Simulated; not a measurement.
# Carriers in MnHO2

How do electrons and holes move in MnHO2? Find the band edges, their curvature and the transport coefficients against doping.

Calculated with an electronic-structure code; DFT PBEsol+U, scalar-relativistic, plane waves, PAW.

### Step 1. Set-up

The structure is monoclinic, space group Cm (No. 8). The conventional cell has a = 5.659 Å, b = 2.888 Å, c = 4.752 Å, α = 90.00°, β = 107.53°, γ = 90.00°. Nearest to Mn lie 6 O at 1.91 to 2.32 Å. H has 1 O at 1.03 Å nearest. O has 1 H at 1.03 Å and 3 Mn at 1.96 to 2.32 Å nearest. O has 1 H at 1.48 Å and 3 Mn at 1.91 to 2.24 Å nearest. Farther neighbours and most contacts between anions are not listed.

As a file:

```cif
data_structure
_symmetry_space_group_name_H-M 'P 1'
_symmetry_Int_Tables_number 1
_cell_length_a 3.1768
_cell_length_b 3.1768
_cell_length_c 4.7520
_cell_angle_alpha 105.562
_cell_angle_beta 105.562
_cell_angle_gamma 54.073
_cell_volume 37.03
loop_
_atom_site_label
_atom_site_type_symbol
_atom_site_fract_x
_atom_site_fract_y
_atom_site_fract_z
_atom_site_occupancy
Mn1 Mn 0.02209 0.02209 0.98123 1
H2 H 0.51566 0.51566 0.44528 1
O3 O 0.44483 0.44483 0.21753 1
O4 O 0.61037 0.61037 0.77118 1
```

### Step 2. A first look on a coarse mesh

A cheap first run: it tells metal from semiconductor and sets the mesh and the occupations of what follows.

input.yaml reads:

```yaml
crystal:
  lattice:
    - [2.829673, -1.444065, 0.0]
    - [2.829673, 1.444065, 0.0]
    - [-1.431255, 0.0, 4.531355]
  atoms:
    - { symbol: Mn, position: [0.022093, 0.022093, 0.981226], spin: 4.0 }
    - { symbol: H, position: [0.51566, 0.51566, 0.445279] }
    - { symbol: O, position: [0.444825, 0.444825, 0.217529] }
    - { symbol: O, position: [0.610372, 0.610372, 0.77118] }
kpoints:
  mp_grid: { grid: [8, 8, 4] }
hamiltonian:
  xc: pbesol
  hubbard: { sites: [{ species: Mn, l: d, u_eff: 3.9 }] }
scf:
  occupations: { method: gaussian, width: 0.1 }
  lower_state_search: "off"
output:
  forces: true
  stress: true
  eigenvalues: true
  populations: true
magnetization:
  spin_polarized: true
```

On the command line:

```console
$ dft run input.yaml --threads 2 --pin off --max-ram 5120MiB --backend cpu --events-out ev --progress --plain --runs-dir out
```

Numbers of over 12 decimals in the logs are rounded to 6 here.

Output:

```text
Mn: projections on atomic orbitals take those of the free atom [Ne] 3s2 3p6 3d5 4s2, of charge +0.00 (hamiltonian.pseudopotentials.projection_atoms); the dataset's partial waves leave at most 9.0e-7 of an orbital's norm unspanned inside its sphere
H: projections on atomic orbitals take those of the free atom 1s1, of charge +0.00 (hamiltonian.pseudopotentials.projection_atoms); the dataset's partial waves leave at most 1.2e-11 of an orbital's norm unspanned inside its sphere
O: projections on atomic orbitals take those of the free atom [He] 2s2 2p4, of charge +0.00 (hamiltonian.pseudopotentials.projection_atoms); the dataset's partial waves leave at most 1.9e-8 of an orbital's norm unspanned inside its sphere
Engine: dft, x86_64-unknown-linux-gnu
Pseudopotentials: kind: paw
Pseudopotential: Mn, paw, valence charge 15, recommended cutoff 420 eV (normal), Mn.paw
Pseudopotential: H, paw, valence charge 1, recommended cutoff 420 eV (normal), H.paw
Pseudopotential: O, paw, valence charge 6, recommended cutoff 420 eV (normal), O.paw
Functional definition: PBEsol
  exchange = pbesol_x
  correlation = pbesol_c
Crystal: 4 atoms, lattice volume = 37.032 Å³
Basis set: ecut = 420 eV, 735 PW (Γ), exchange–correlation on 48×48×64 points (8 copies of the dense FFT grid, shifted against one another)
Bands: 20, of which v1, the nominal top of the filled ones, is band 14 counted from 1 (13 counted from 0)
Symmetry: 2 space group operations
Space group: Cm (ITA 8), of the structure as read, at distance tolerance 3.3e-5 Å
Magnetic group: BNS 8.32 (UNI 39), of the structure as read, at distance tolerance 3.3e-5 Å
k-points: 78 of 256 (time reversal used)
Non-local potential: Mn, projectors of the file, l = 0: 3, l = 1: 2, l = 2: 3, l = 3: 1
Non-local potential: H, projectors of the file, l = 0: 2, l = 1: 1
Non-local potential: O, projectors of the file, l = 0: 2, l = 1: 2, l = 2: 1
PAW form: soft (Blöchl's): semilocal exchange-correlation on the pseudo side does not see the compensation charge
PAW frozen core: Mn, regenerated for the run's functional, and the local potential with it (the file was generated under x = pbe(κ = 0.804, μ = 0.219515), c = pbe(β = 0.066725))
PAW frozen core: O, regenerated for the run's functional, and the local potential with it (the file was generated under x = pbe(κ = 0.804, μ = 0.219515), c = pbe(β = 0.066725))
PAW one-centre angular grid: Mn, 590 points (default); XC on 64 Gauss nodes
PAW one-centre angular grid: H, 110 points (default); XC on 64 Gauss nodes
PAW one-centre angular grid: O, 110 points (default); XC on 64 Gauss nodes
Initial density: superposition of atomic densities (chi_scale 0.1, normalization cell, long waves kept (reshape's long-wave potential 0.10 eV rms))
Starting moments: Σ|m| = 4 μB on 1 of 4 sites
Initial wavefunctions: pseudopotential atomic-orbital guess
Functional: x = pbesol(κ = 0.804, μ = 0.123457), c = pbesol(β = 0.046)
SCF iter   1: F=—  HF=-5007.903770 eV  |F-HF|=—  |Δ(HF+E_count)|=         —  Δρ=1.33e-1 (↑1.33e-1 ↓1.00e-1)  dr2=2.13e1  dr2_m=2.90e-1  M=3.979 μB ∫|m|=4.032 μB  β_m=0.30  ethr=3.10e-3  ⟨swp⟩=4.9  Hψ=12287  notcnv=0
preconditioner: auto → Kerker (q_TF=auto, 2.604 Å⁻¹)  [metal: Δε(μ)=0.022 eV  Ē_g=13.031 eV  σ=0.100 eV  W_gap=0.12  n_scr=10 (ndim 8)  ℏωp=27.3 eV  f_vac=0.023  D(μ)=0.89/eV (n_scr^D=2)]
spin=Collinear: Kerker preconditioning applied to the charge; magnetization (m = ρ↑ − ρ↓) channel mixes plain (no charge-response kernel on spin).
SCF iter   2: F=—  HF=-5005.171164 eV  |F-HF|=—  |Δ(HF+E_count)|=    2.73e0  Δρ=5.04e-2 (↑5.04e-2 ↓3.40e-2)  dr2=2.13e0  dr2_m=3.28e-1  M=4.000 μB ∫|m|=4.289 μB  β_m=0.30  ethr=3.10e-3  ⟨swp⟩=3.3  Hψ=8046  notcnv=0  defer=168
Mixer restart at iter 2: flushing history
spin-set hold released at iteration 2 (the charge has settled, or the pull on large starting moments outlasts its swing): the magnetisation degrees of freedom join the quasi-Newton model from the next iteration; the mixer history was flushed
SCF iter   3: F=—  HF=-5005.083863 eV  |F-HF|=—  |Δ(HF+E_count)|=   8.73e-2  Δρ=3.52e-2 (↑3.52e-2 ↓2.58e-2)  dr2=1.29e0  dr2_m=1.56e-1  M=4.000 μB ∫|m|=4.280 μB  β_m=0.65  ethr=3.10e-3  ⟨swp⟩=2.0  Hψ=4344  notcnv=0  defer=167
SCF iter   4: F=—  HF=-5005.015905 eV  |F-HF|=—  |Δ(HF+E_count)|=   6.80e-2  Δρ=9.52e-3 (↑9.52e-3 ↓7.60e-3)  dr2=1.85e-1  dr2_m=4.75e-3  M=4.000 μB ∫|m|=4.226 μB  β_m=0.78  ethr=3.10e-3  ⟨swp⟩=2.9  Hψ=5519  notcnv=0  defer=167
SCF iter   5: F=—  HF=-5005.002498 eV  |F-HF|=—  |Δ(HF+E_count)|=   1.34e-2  Δρ=8.02e-3 (↑8.02e-3 ↓5.39e-3)  dr2=6.86e-2  dr2_m=2.62e-3  M=4.000 μB ∫|m|=4.193 μB  β_m=0.80  ethr=6.59e-4  ⟨swp⟩=2.1  Hψ=5114  notcnv=0  defer=204
SCF iter   6: F=—  HF=-5004.996436 eV  |F-HF|=—  |Δ(HF+E_count)|=   6.06e-3  Δρ=2.54e-3 (↑2.23e-3 ↓2.54e-3)  dr2=1.27e-2  dr2_m=1.07e-4  M=4.000 μB ∫|m|=4.173 μB  β_m=0.90  ethr=2.45e-4  ⟨swp⟩=2.1  Hψ=5106  notcnv=0  defer=204
SCF iter   7: F=—  HF=-5004.999982 eV  |F-HF|=—  |Δ(HF+E_count)|=   3.55e-3  Δρ=1.70e-3 (↑1.70e-3 ↓1.54e-3)  dr2=4.27e-3  dr2_m=7.23e-6  M=4.000 μB ∫|m|=4.168 μB  β_m=0.84  ethr=4.54e-5  ⟨swp⟩=2.1  Hψ=4755  notcnv=0  defer=204
SCF iter   8: F=—  HF=-5005.000528 eV  |F-HF|=—  |Δ(HF+E_count)|=   5.46e-4  Δρ=1.26e-3 (↑1.26e-3 ↓6.95e-4)  dr2=1.22e-3  dr2_m=5.25e-5  M=4.000 μB ∫|m|=4.166 μB  β_m=0.73  ethr=1.53e-5  ⟨swp⟩=2.0  Hψ=4768  notcnv=0  defer=204
SCF iter   9: F=—  HF=-5005.000592 eV  |F-HF|=—  |Δ(HF+E_count)|=   6.39e-5  Δρ=2.99e-4 (↑2.88e-4 ↓2.99e-4)  dr2=7.10e-5  dr2_m=6.77e-6  M=4.000 μB ∫|m|=4.166 μB  β_m=0.87  ethr=4.36e-6  ⟨swp⟩=2.3  Hψ=4410  notcnv=0  defer=204
SCF iter  10: F=—  HF=-5005.000670 eV  |F-HF|=—  |Δ(HF+E_count)|=   7.79e-5  Δρ=1.53e-4 (↑7.55e-5 ↓1.53e-4)  dr2=7.60e-6  dr2_m=2.94e-6  M=4.000 μB ∫|m|=4.167 μB  β_m=0.93  ethr=2.54e-7  ⟨swp⟩=2.2  Hψ=4522  notcnv=0  defer=204
SCF iter  11: F=—  HF=-5005.000681 eV  |F-HF|=—  |Δ(HF+E_count)|=   1.08e-5  Δρ=7.02e-5 (↑7.02e-5 ↓1.91e-5)  dr2=1.77e-6  dr2_m=3.18e-7  M=4.000 μB ∫|m|=4.168 μB  β_m=0.97  ethr=2.71e-8  ⟨swp⟩=2.0  Hψ=4343  notcnv=0  defer=204
iter 12 met the thresholds in force, and the SCF goes on: an eigenvalue changes by 0.88 meV, over its tolerance of 0.50 meV (output.eigenvalues, Limitations)
SCF iter  12: F=-5005.000681 eV  HF=-5005.000681 eV  |F-HF|=2.40e-8  |Δ(HF+E_count)|=   5.37e-7  Δρ=1.12e-5 (↑1.12e-5 ↓4.79e-6)  dr2=4.88e-8  dr2_m=1.21e-8  M=4.000 μB ∫|m|=4.168 μB  β_m=0.98  ethr=3.57e-10  ⟨swp⟩=6.2  Hψ=16154  notcnv=0
SCF iter  13: F=-5005.000681 eV  HF=-5005.000681 eV  |F-HF|=1.82e-9  |Δ(HF+E_count)|=   4.36e-8  Δρ=2.90e-6 (↑2.90e-6 ↓2.74e-6)  dr2=9.56e-9  dr2_m=3.06e-10  M=4.000 μB ∫|m|=4.168 μB  ethr=1.74e-10  ⟨swp⟩=2.6  Hψ=10856  notcnv=0
SCF 1 converged in 13 iterations: F = -5005.000681 eV  dr2 = 9.56e-9
  greatest PAW one-centre occupation: 1.002 electrons in one spin orbital (limit 2), on the Mn atom at site 0 (counted from 0), in its partial waves of l = 1
SCF converged after 13 iterations
an eigenvalue changed by more than its tolerance at an iteration that met the thresholds in force, so the SCF went on 1 time: the last check found none over its tolerance
Magnetization: 4.0000 μB (16.0000 up, 12.0000 down)
Absolute magnetization: 4.1763 μB (∫|ρ↑−ρ↓|, with the PAW one-centre terms)
Spin contamination: 0.0673 ħ² per cell (⟨S²⟩ above its minimum at these occupations)
Per-site moments (μB) at R_I (Å): [(3.341388, 0.786092), (0.00479034, 0.426827), (0.00470289, 0.426827), (-0.00758677, 0.609844)]
Free energy (F): -5005.000681 eV
Harris-Foulkes:  -5005.000681 eV  (|F-HF|=1.82e-9)
Internal energy: -5005.000681 eV  (E = F + TS)
E sigma→0 (E₀):  -5005.000681 eV
Fermi energy:    8.372398 eV
--- Per-component energies (eV) ---
  E_band       = -373.723701
  E_kinetic    = 660.752165
  E_local      = -3393.968882  (includes V_loc(G=0)·N_el)
  E_nonlocal   = 344.937393
  E_hartree    = 1365.094646
  E_xc         = -265.196618
  E_vxc        = -340.643832  (∫ρ·V_xc dr)
  E_hubbard    = 1.475560  (on-site DFT+U / exact-exchange correction)
  E_vhub       = -6.897140  (the Hubbard potential's part of the band-sum identity)
  E_paw        = -1575.809570  (= ΣΔE_a)
  E_vpaw       = -368.098644  (= ΣTr[D̂ρ^β])
  E_aug_tail   = 0.003898  (compensation charges beyond the density's cutoff)
  E_ewald      = -2142.529499
  E_core_change = 0.240226  (= ΣΔE_core)
  E_smearing   = -0.000000  (= −TS)
  E_closure    = 0.000000  (closes the sum)
  Σ components = -5005.000681   (vs F -5005.000681, Δ=0.00e0)
--- Forces (eV/Å), atoms counted from 1 ---
  atom   1  Mn    -0.06496690     0.00000000     0.13853084
  atom   2  H      0.06128912     0.00000000     0.48405971
  atom   3  O     -0.08708958     0.00000000    -0.41274018
  atom   4  O      0.09076106    -0.00000000    -0.20992864
  max |Σ_I F_I| component: 7.83e-5 eV/Å
--- Stress (GPa, compression-positive) ---
        2.026891       0.000000      -0.066228
        0.000000       2.828071       0.000000
       -0.066227       0.000000       2.432107
  P = ⅓ Tr σ = 2.4290 GPa (24.290 kbar)
--- Band table (eV; the first three rows and the last of 156) ---
  k-point 0 ↑: bands = [... 10 lower, 3.4444, 3.7668, 5.5677, 5.5822, 6.1514, 7.9967, 9.9919, 11.8775, ... 2 higher]
  k-point 1 ↑: bands = [... 10 lower, 3.4171, 3.4376, 5.7078, 5.7105, 5.9078, 7.8839, 9.8831, 12.6860, ... 2 higher]
  k-point 2 ↑: bands = [... 10 lower, 3.2986, 3.4320, 5.7223, 5.8507, 5.9347, 7.7503, 9.7683, 13.3676, ... 2 higher]
  k-point 77 ↓: bands = [... 10 lower, 5.0627, 5.1910, 10.5503, 11.4807, 11.6228, 12.1416, 12.2097, 16.4798, ... 2 higher]
Occupation matrices written to <dir>
--- Löwdin populations: 4 sites ---
  site symbol       q [e]    m [muB]
     0     Mn     13.5717     3.9223
     1      H      0.6351     0.0077
     2      O      6.8041     0.0281
     3      O      6.8325     0.0147
  spilling = 0.005591 (of n_electrons = 28.000000)
```

It took 24 s on 2 threads of Intel Xeon Platinum 8259CL at 2.50GHz (Skylake/Cascade Lake), shared host; peak memory 0.49 GiB; 30 s of CPU time.

The column dr2 measures how far the density is from self-consistency, as an energy; F and HF (Harris–Foulkes) agree once it is small.

A gap read on the k-mesh alone can miss the band edges.

Numbers from this step:

```
free energy                         : -5005.0007 eV
magnetization                       : 4 μB
absolute magnetization              : 4.176 μB
site moments                        : 3.341, 0.004790, 0.004703, -0.007587 μB
pressure                            : 2.429 GPa
energy per atom                     : -1251.2502 eV
volume per atom                     : 9.258 Å³
gap by spin                         : 0.7650, 4.259 eV
VBM k                               : 0, 0, 0
CBM k                               : 0.125, -0.125, -0.5
gap on the ground-state mesh        : 0.7650 eV
direct gap on the ground-state mesh : 1.338 eV
```

Site moment by atom:

| atom | site moment (μB) |
| --- | --- |
| Mn1 | 3.34 |
| H2 | 0.00 |
| O3 | 0.00 |
| O4 | -0.01 |

Force by atom:

| atom | x (eV/Å) | y (eV/Å) | z (eV/Å) | size |
| --- | --- | --- | --- | --- |
| Mn1 | -0.065 | 0.000 | 0.139 | 0.153 |
| H2 | 0.061 | 0.000 | 0.484 | 0.488 |
| O3 | -0.087 | 0.000 | -0.413 | 0.422 |
| O4 | 0.091 | 0.000 | -0.210 | 0.229 |

The cell starts compressed (2.4 GPa), and the mesh shows a gap of 0.77 eV.

(Part 1 of 4 ends here.)

[Launcher and loader lines and one remark on files are left out of these logs.]

[Logs are printed without paths, hosts, clocks, repeated set-up lines and the standing remarks that a program may print on its own settings, such as how far it seeks lower states.]

[Hosts, paths, dates, database ids (printed as entryN), source tags and the programs' standing remarks are cut or masked in the printed files.]
